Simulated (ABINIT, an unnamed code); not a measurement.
# A GW chain in ABINIT: BP (P6_3mc), part 2 of 3

How does a plane-wave GW calculation on BP (P6_3mc) run from the first input to the gap?

ABINIT 10.8.3.22 (patched build); LDA and many-body steps on it, plane waves. Known limits of the many-body steps: not at the basis limit; coarse k mesh.

So far. Step 2 (Ground state): The gap is indirect, with the least direct gap 1.80 eV higher.

## 3. Bands along the symmetry lines

Level of this step: DFT, LDA, plane waves, norm-conserving pseudopotentials (ABINIT).

Levels along a band path, at the cheap level, show where the edges lie and whether the meshes to come will hold them.

Input file run.abi:

```
acell 3*1.0 Angstrom
rprim 
  3.188315636131 0.000000000018 0.000000000000
  -1.594157818081 2.761162336164 0.000000000000
  0.000000000000 0.000000000000 5.290073530000
ntypat 2
znucl 5 15
natom 4
typat 1 1 2 2
xred 
  0.666666666667 0.333333333333 0.500407340000
  0.333333333333 0.666666666667 0.000407340000
  0.666666666667 0.333333333333 0.874592660000
  0.333333333333 0.666666666667 0.374592660000
pp_dirpath "pseudos"
pseudos "B.upf, P.upf"
ecut 34
iscf -2
irdden 1
kptopt 0
nkpt 75
kpt 
  0.00000000 0.00000000 0.00000000
  0.06250000 0.00000000 0.00000000
  0.12500000 0.00000000 0.00000000
  0.18750000 0.00000000 0.00000000
  0.25000000 0.00000000 0.00000000
  0.31250000 0.00000000 0.00000000
  0.37500000 0.00000000 0.00000000
  0.43750000 0.00000000 0.00000000
  0.50000000 0.00000000 0.00000000
  0.47916667 0.04166667 0.00000000
  0.45833333 0.08333333 0.00000000
  0.43750000 0.12500000 0.00000000
  0.41666666 0.16666666 0.00000000
  0.39583333 0.20833333 0.00000000
  0.37500000 0.25000000 0.00000000
  0.35416666 0.29166666 0.00000000
  0.33333333 0.33333333 0.00000000
  0.29166666 0.29166666 0.00000000
  0.25000000 0.25000000 0.00000000
  0.20833333 0.20833333 0.00000000
  0.16666666 0.16666666 0.00000000
  0.12500000 0.12500000 0.00000000
  0.08333333 0.08333333 0.00000000
  0.04166667 0.04166667 0.00000000
  0.00000000 0.00000000 0.00000000
  0.00000000 0.00000000 0.06250000
  0.00000000 0.00000000 0.12500000
  0.00000000 0.00000000 0.18750000
  0.00000000 0.00000000 0.25000000
  0.00000000 0.00000000 0.31250000
  0.00000000 0.00000000 0.37500000
  0.00000000 0.00000000 0.43750000
  0.00000000 0.00000000 0.50000000
  0.06250000 0.00000000 0.50000000
  0.12500000 0.00000000 0.50000000
  0.18750000 0.00000000 0.50000000
  0.25000000 0.00000000 0.50000000
  0.31250000 0.00000000 0.50000000
  0.37500000 0.00000000 0.50000000
  0.43750000 0.00000000 0.50000000
  0.50000000 0.00000000 0.50000000
  0.47916667 0.04166667 0.50000000
  0.45833333 0.08333333 0.50000000
  0.43750000 0.12500000 0.50000000
  0.41666666 0.16666666 0.50000000
  0.39583333 0.20833333 0.50000000
  0.37500000 0.25000000 0.50000000
  0.35416666 0.29166666 0.50000000
  0.33333333 0.33333333 0.50000000
  0.29166666 0.29166666 0.50000000
  0.25000000 0.25000000 0.50000000
  0.20833333 0.20833333 0.50000000
  0.16666666 0.16666666 0.50000000
  0.12500000 0.12500000 0.50000000
  0.08333333 0.08333333 0.50000000
  0.04166667 0.04166667 0.50000000
  0.00000000 0.00000000 0.50000000
  0.50000000 0.00000000 0.50000000
  0.50000000 0.00000000 0.43750000
  0.50000000 0.00000000 0.37500000
  0.50000000 0.00000000 0.31250000
  0.50000000 0.00000000 0.25000000
  0.50000000 0.00000000 0.18750000
  0.50000000 0.00000000 0.12500000
  0.50000000 0.00000000 0.06250000
  0.50000000 -0.00000000 0.00000000
  0.33333333 0.33333333 0.50000000
  0.33333333 0.33333333 0.43750000
  0.33333333 0.33333333 0.37500000
  0.33333333 0.33333333 0.31250000
  0.33333333 0.33333333 0.25000000
  0.33333333 0.33333333 0.18750000
  0.33333333 0.33333333 0.12500000
  0.33333333 0.33333333 0.06250000
  0.33333333 0.33333333 0.00000000
istwfk *1
nband 15
nbdbuf 2
tolwfr 1e-08
nstep 40
prtwf 0
prtvol 0
indata_prefix "in"
outdata_prefix "out"
tmpdata_prefix "tmp"
```

Started as:

```bash
abinit run.abi > log
```

Numbers of over 12 decimals in the logs are rounded to 6 here.

Output:

```text
.Version 10.8.3.22 of ABINIT. v10.8.2 released Aug 2026.

 Symmetries : space group P6_3 m c (#186); Bravais hP (primitive hexag.)
[... echo of the input left out ...]
== DATASET  1 ==================================================================
-   mpi_nproc: 1, omp_nthreads: -1 (-1 if OMP is not activated)

--- !DatasetInfo
iteration_state: {dtset: 1, }
dimensions: {natom: 4, nkpt: 75, mband: 15, nsppol: 1, nspinor: 1, nspden: 1, mpw: 3006, }
cutoff_energies: {ecut:  34.0, pawecutdg:  -1.0, }
electrons: {nelect:   1.60000000E+01, charge:   0.00000000E+00, occopt:   1.00000000E+00, tsmear:   1.00000000E-02, }

 Real(R)+Recip(G) space primitive vectors, cartesian coordinates (Bohr,Bohr^-1):
 R(1)=  6.0250434  0.0000000  0.0000000  G(1)=  0.1659739  0.0958251  0.0000000
 R(2)= -3.0125217  5.2178406  0.0000000  G(2)=  0.0000000  0.1916502  0.0000000
 R(3)=  0.0000000  0.0000000  9.9967902  G(3)=  0.0000000  0.0000000  0.1000321
 Unit cell volume ucvol=  3.1427625E+02 bohr^3
 Angles (23,13,12)=  9.00000000E+01  9.00000000E+01  1.20000000E+02 degrees

 getcut: wavevector=  0.0000  0.0000  0.0000  ngfft=  32  32  54
         ecut(hartree)=     34.000   => boxcut(ratio)=   2.02342

--- Pseudopotential description ------------------------------------------------
- B Generated using ONCVPSP code by D. R. Hamann
-  5.00000   3.00000  180309                  znucl, zion, pspdat
12 -1012 1 -1 1498                            pspcod,pspxc,lmax,lloc,mmax
     nproj     2     2     0
  pspatm : epsatm=    3.19369156
         --- l  ekb(1:nproj) -->
             0    8.437831    1.245441
             1   -3.670611   -0.766497
 pspatm: atomic psp has been read  and splines computed

- P Generated using ONCVPSP code by D. R. Hamann
- 15.00000   5.00000  180309                  znucl, zion, pspdat
12 -1012 2 -1 1298                            pspcod,pspxc,lmax,lloc,mmax
     nproj     2     2     2
  pspatm : epsatm=    7.03163270
         --- l  ekb(1:nproj) -->
             0    6.795192    1.078292
[...]
pspatm: atomic psp has been read  and splines computed

--------------------------------------------------------------------------------

================================================================================
 prteigrs : about to open file out_EIG
 Non-SCF case, kpt    1 (  0.00000  0.00000  0.00000), residuals and eigenvalues=
  7.18E-09  2.76E-09  7.13E-09  4.10E-09  7.85E-09  7.82E-09  3.89E-09  7.78E-09
  2.27E-09  5.06E-09  4.40E-09  7.10E-09  4.84E-09  6.50E-09  4.33E-06
 -2.9922E-01 -1.8008E-01 -6.4217E-02  2.0195E-01  2.0195E-01  2.6336E-01
  2.7940E-01  2.7940E-01  3.7971E-01  3.7971E-01  3.9606E-01  3.9734E-01
[...]
Non-SCF case, kpt    2 (  0.06250  0.00000  0.00000), residuals and eigenvalues=
  9.06E-09  9.87E-09  6.24E-09  4.34E-09  7.29E-09  2.73E-09  7.30E-09  3.22E-09
[...]
Non-SCF case, kpt   74 (  0.33333  0.33333  0.06250), residuals and eigenvalues=
[...]
Non-SCF case, kpt   75 (  0.33333  0.33333  0.00000), residuals and eigenvalues=
[...]
-1.3951E-01 -1.3951E-01  2.7906E-03  1.1175E-02  1.1175E-02  9.4802E-02
  9.4802E-02  1.0251E-01  3.1339E-01  5.4665E-01  5.4665E-01  5.5833E-01
[...]
--- !ResultsGS
iteration_state: {dtset: 1, }
comment   : Summary of ground state results
lattice_vectors:
- [  6.0250434,   0.0000000,   0.0000000, ]
- [ -3.0125217,   5.2178406,   0.0000000, ]
- [  0.0000000,   0.0000000,   9.9967902, ]
lattice_lengths: [   6.02504,    6.02504,    9.99679, ]
lattice_angles: [ 90.000,  90.000, 120.000, ] # degrees, (23, 13, 12)
lattice_volume:   3.1427625E+02
convergence: {deltae:  0.000E+00, res2:  0.000E+00, residm:  9.999E-09, diffor:  0.000E+00, }
etotal    :  -1.98888109E+01
entropy   :   0.00000000E+00
fermie    :   2.79400463E-01
cartesian_stress_tensor: null
pressure_GPa: null
xred      :
- [  6.6667E-01,   3.3333E-01,   5.0041E-01,  B]
- [  3.3333E-01,   6.6667E-01,   4.0734E-04,  B]
- [  6.6667E-01,   3.3333E-01,   8.7459E-01,  P]
- [  3.3333E-01,   6.6667E-01,   3.7459E-01,  P]
cartesian_forces: null
force_length_stats: {min: null, max: null, mean: null, }

 Integrated electronic density in atomic spheres:
 ------------------------------------------------
 Atom  Sphere_radius  Integrated_density
[...]
================================================================================

 ----iterations are completed or convergence reached----

 Mean square residual over all n,k,spin=   51.331E-10; max=  99.995E-10
 reduced coordinates (array xred) for    4 atoms
[...]
0.666666666667      0.333333333333      0.874592660000
       0.333333333333      0.666666666667      0.374592660000

 cartesian coordinates (angstrom) at end:
    1      1.594158     0.920387     2.647192
    2     -1.033e-11     1.840775     0.00215486
    3      1.594158     0.920387     4.626659
    4     -1.033e-11     1.840775     1.981623
 length scales=  1.889726125908  1.889726125908  1.889726125908 bohr
              =  1.000000000000  1.000000000000  1.000000000000 angstroms
 prteigrs : about to open file out_EIG
 Eigenvalues (hartree) for nkpt=  75  k points:
 kpt#   1, nband= 15, wtk=  1.00000, kpt=  0.0000  0.0000  0.0000 (reduced coord)
[...]
kpt#   2, nband= 15, wtk=  1.00000, kpt=  0.0625  0.0000  0.0000 (reduced coord)
[...]
kpt#   3, nband= 15, wtk=  1.00000, kpt=  0.1250  0.0000  0.0000 (reduced coord)
[...]
kpt#  74, nband= 15, wtk=  1.00000, kpt=  0.3333  0.3333  0.0625 (reduced coord)
  -0.13917   -0.13917    0.00341    0.00833    0.00833    0.09852    0.09852    0.10073
   0.31648    0.53232    0.53232    0.55800    0.57102    0.57102    0.61615
 kpt#  75, nband= 15, wtk=  1.00000, kpt=  0.3333  0.3333  0.0000 (reduced coord)
  -0.13951   -0.13951    0.00279    0.01117    0.01117    0.09480    0.09480    0.10251
   0.31339    0.54665    0.54665    0.55833    0.57058    0.57058    0.60290

== END DATASET(S) ==============================================================
================================================================================

 -outvars: echo values of variables after computation  --------
            nband          15
             nkpt          75
          spgroup         186
 [... the other variables as echoed above ...]

 Calculation completed.
```

This step gave:

```yaml
gap: 0.9249 eV
k_of_the_valence_top: 0, 0, 0
k_of_the_conduction_bottom: 0.3333, 0.3333, 0
least_direct_gap: 2.730 eV
```

The gap is 0.925 eV, as in the run before at this level.

Electronic bands along the path, in eV, zero at the top of the highest filled band; v1 is the highest filled band, c1 the lowest empty one:

```csv
point,v4,v3,v2,v1,c1,c2,c3,c4
Γ,-2.11,-0.44,0.00,0.00,2.73,2.73,3.17,3.21
halfway,-3.52,-3.48,-1.87,-1.25,1.88,3.98,4.36,5.23
M,-6.41,-4.34,-4.25,-2.06,1.13,3.70,4.45,4.66
halfway,-6.44,-5.60,-4.34,-3.50,1.91,3.56,6.00,6.71
K,-7.30,-5.02,-5.02,-4.81,0.92,7.27,7.27,7.59
halfway,-4.80,-3.82,-2.25,-2.10,3.06,3.73,4.53,5.26
Γ,-2.11,-0.44,0.00,0.00,2.73,2.73,3.17,3.21
halfway,-1.89,-1.89,-0.47,-0.47,3.18,3.18,3.35,3.73
A,-1.28,-1.28,-1.28,-1.28,3.67,3.67,4.13,4.13
halfway,-4.04,-4.04,-2.60,-2.60,2.58,2.58,5.24,5.24
L,-3.44,-3.44,-3.32,-3.32,2.12,2.12,2.67,2.67
halfway,-5.17,-5.17,-3.02,-3.02,2.82,2.82,4.35,4.35
H,-6.50,-6.50,-2.85,-2.85,3.13,3.13,4.78,4.78
halfway,-3.97,-3.97,-3.63,-3.63,3.77,3.77,4.96,4.96
A,-1.28,-1.28,-1.28,-1.28,3.67,3.67,4.13,4.13
jump to L,-3.44,-3.44,-3.32,-3.32,2.12,2.12,2.67,2.67
halfway,-5.13,-4.11,-3.36,-2.56,1.40,2.55,3.57,5.18
M,-6.41,-4.34,-4.25,-2.06,1.13,3.70,4.45,4.66
jump to H,-6.50,-6.50,-2.85,-2.85,3.13,3.13,4.78,4.78
halfway,-7.26,-5.45,-3.90,-3.90,2.12,4.71,4.71,7.23
K,-7.30,-5.02,-5.02,-4.81,0.92,7.27,7.27,7.59
```

## 4. Empty states on the mesh, 3×3×2 mesh, 43 bands

The sums over transitions need many empty states on a uniform mesh; this step solves for them.

Input file run.abi:

```
acell 3*1.0 Angstrom
rprim 
  3.188315636131 0.000000000018 0.000000000000
  -1.594157818081 2.761162336164 0.000000000000
  0.000000000000 0.000000000000 5.290073530000
ntypat 2
znucl 5 15
natom 4
typat 1 1 2 2
xred 
  0.666666666667 0.333333333333 0.500407340000
  0.333333333333 0.666666666667 0.000407340000
  0.666666666667 0.333333333333 0.874592660000
  0.333333333333 0.666666666667 0.374592660000
pp_dirpath "pseudos"
pseudos "B.upf, P.upf"
ecut 34
ngkpt 3 3 2
nshiftk 1
shiftk 0 0 0
kptopt 1
chksymbreak 0
iscf -2
irdden 1
istwfk *1
nband 43
nbdbuf 4
tolwfr 1e-09
nstep 60
prtvol 0
indata_prefix "in"
outdata_prefix "out"
tmpdata_prefix "tmp"
```

Started as:

```bash
abinit run.abi > log
```

Output:

```text
.Version 10.8.3.22 of ABINIT. v10.8.2 released Aug 2026.

 Symmetries : space group P6_3 m c (#186); Bravais hP (primitive hexag.)
[... echo of the input left out ...]
== DATASET  1 ==================================================================
-   mpi_nproc: 1, omp_nthreads: -1 (-1 if OMP is not activated)

--- !DatasetInfo
iteration_state: {dtset: 1, }
dimensions: {natom: 4, nkpt: 6, mband: 43, nsppol: 1, nspinor: 1, nspden: 1, mpw: 2994, }
cutoff_energies: {ecut:  34.0, pawecutdg:  -1.0, }
electrons: {nelect:   1.60000000E+01, charge:   0.00000000E+00, occopt:   1.00000000E+00, tsmear:   1.00000000E-02, }

 Real(R)+Recip(G) space primitive vectors, cartesian coordinates (Bohr,Bohr^-1):
 R(1)=  6.0250434  0.0000000  0.0000000  G(1)=  0.1659739  0.0958251  0.0000000
 R(2)= -3.0125217  5.2178406  0.0000000  G(2)=  0.0000000  0.1916502  0.0000000
 R(3)=  0.0000000  0.0000000  9.9967902  G(3)=  0.0000000  0.0000000  0.1000321
 Unit cell volume ucvol=  3.1427625E+02 bohr^3
 Angles (23,13,12)=  9.00000000E+01  9.00000000E+01  1.20000000E+02 degrees

 getcut: wavevector=  0.0000  0.0000  0.0000  ngfft=  32  32  54
         ecut(hartree)=     34.000   => boxcut(ratio)=   2.02342

--- Pseudopotential description ------------------------------------------------
- B Generated using ONCVPSP code by D. R. Hamann
-  5.00000   3.00000  180309                  znucl, zion, pspdat
12 -1012 1 -1 1498                            pspcod,pspxc,lmax,lloc,mmax
     nproj     2     2     0
  pspatm : epsatm=    3.19369156
         --- l  ekb(1:nproj) -->
             0    8.437831    1.245441
             1   -3.670611   -0.766497
 pspatm: atomic psp has been read  and splines computed

- P Generated using ONCVPSP code by D. R. Hamann
- 15.00000   5.00000  180309                  znucl, zion, pspdat
12 -1012 2 -1 1298                            pspcod,pspxc,lmax,lloc,mmax
     nproj     2     2     2
  pspatm : epsatm=    7.03163270
         --- l  ekb(1:nproj) -->
             0    6.795192    1.078292
[...]
pspatm: atomic psp has been read  and splines computed

--------------------------------------------------------------------------------

================================================================================
 prteigrs : about to open file out_EIG
 Non-SCF case, kpt    1 (  0.00000  0.00000  0.00000), residuals and eigenvalues=
  3.03E-10  3.52E-10  1.18E-10  2.09E-10  4.58E-10  2.43E-10  2.52E-10  9.15E-10
  4.44E-10  4.34E-10  4.76E-10  4.70E-10  4.74E-10  9.29E-10  2.89E-10  3.14E-10
  7.20E-10  2.43E-10  4.31E-10  6.00E-10  1.45E-10  6.56E-10  3.38E-10  4.33E-10
[...]
-2.9922E-01 -1.8008E-01 -6.4217E-02  2.0195E-01  2.0195E-01  2.6336E-01
  2.7940E-01  2.7940E-01  3.7971E-01  3.7971E-01  3.9606E-01  3.9734E-01
  4.9041E-01  4.9041E-01  5.6427E-01  6.2011E-01  6.2011E-01  6.5184E-01
  7.0983E-01  7.3562E-01  7.4804E-01  7.4804E-01  8.1317E-01  8.9310E-01
  9.2232E-01  9.2232E-01  1.1015E+00  1.1015E+00  1.1241E+00  1.1529E+00
  1.1529E+00  1.2710E+00  1.2710E+00  1.2885E+00  1.2998E+00  1.4375E+00
  1.4743E+00  1.4934E+00  1.4934E+00  1.5199E+00  1.5377E+00  1.5377E+00
  1.6591E+00
 prteigrs : prtvol=0 or 1, do not print more k-points.

--- !ResultsGS
iteration_state: {dtset: 1, }
comment   : Summary of ground state results
lattice_vectors:
- [  6.0250434,   0.0000000,   0.0000000, ]
- [ -3.0125217,   5.2178406,   0.0000000, ]
- [  0.0000000,   0.0000000,   9.9967902, ]
lattice_lengths: [   6.02504,    6.02504,    9.99679, ]
lattice_angles: [ 90.000,  90.000, 120.000, ] # degrees, (23, 13, 12)
lattice_volume:   3.1427625E+02
convergence: {deltae:  0.000E+00, res2:  0.000E+00, residm:  9.972E-10, diffor:  0.000E+00, }
etotal    :  -1.98888109E+01
entropy   :   0.00000000E+00
fermie    :   2.79400463E-01
cartesian_stress_tensor: null
pressure_GPa: null
xred      :
- [  6.6667E-01,   3.3333E-01,   5.0041E-01,  B]
- [  3.3333E-01,   6.6667E-01,   4.0734E-04,  B]
- [  6.6667E-01,   3.3333E-01,   8.7459E-01,  P]
- [  3.3333E-01,   6.6667E-01,   3.7459E-01,  P]
cartesian_forces: null
force_length_stats: {min: null, max: null, mean: null, }

 Integrated electronic density in atomic spheres:
 ------------------------------------------------
 Atom  Sphere_radius  Integrated_density
[...]
================================================================================

 ----iterations are completed or convergence reached----

 Mean square residual over all n,k,spin=   48.640E-11; max=  99.720E-11
 reduced coordinates (array xred) for    4 atoms
[...]
0.333333333333      0.666666666667      0.374592660000

 cartesian coordinates (angstrom) at end:
    1      1.594158     0.920387     2.647192
    2     -1.033e-11     1.840775     0.00215486
    3      1.594158     0.920387     4.626659
    4     -1.033e-11     1.840775     1.981623
 length scales=  1.889726125908  1.889726125908  1.889726125908 bohr
              =  1.000000000000  1.000000000000  1.000000000000 angstroms
 prteigrs : about to open file out_EIG
 Eigenvalues (hartree) for nkpt=   6  k points:
 kpt#   1, nband= 43, wtk=  0.05556, kpt=  0.0000  0.0000  0.0000 (reduced coord)
[...]
0.92232    0.92232    1.10149    1.10149    1.12412    1.15293    1.15293    1.27100
   1.27100    1.28849    1.29975    1.43748    1.47428    1.49343    1.49343    1.51991
   1.53774    1.53774    1.65911
 prteigrs : prtvol=0 or 1, do not print more k-points.

== END DATASET(S) ==============================================================
================================================================================

 -outvars: echo values of variables after computation  --------
            nband          43
             nkpt           6
          spgroup         186
 [... the other variables as echoed above ...]

 Calculation completed.
```

Numbers from this step:

| Property | Result |
| --- | --- |
| gap | 0.9249 eV |
| k of the valence top | 0, 0, 0 |
| k of the conduction bottom | 0.3333, 0.3333, 0 |
| least direct gap | 2.730 eV |
| k points computed | 6 |
| lowest point of the top converged band, above the valence top | 29.91 eV |

On this mesh the gap is 0.925 eV.

(Continued in part 3 of 3.)

[Paths, hosts, dates, memory and timing lines, banners, echoed tables and standing remarks are left out of the program output.]

[Logs are printed without paths, hosts, clocks, repeated set-up lines and the standing remarks that a program may print on its own settings, such as how far it seeks lower states.]

[Runs of the session that timed out or met a known fault of the program may be left out.]

[Hosts, paths, dates, database ids (printed as entryN), source tags and the programs' standing remarks are cut or masked in the printed files.]

[G0W0 gaps are taken among the corrected bands and points alone; a level outside them can change the order at an edge.]

[Where the unnamed code stands beside ABINIT at settings called matched, ABINIT's density can come from a denser mesh and the files from another edition; pairs whose starting gaps differed by over 0.03 eV were left out, so agreement reads better than it is.]
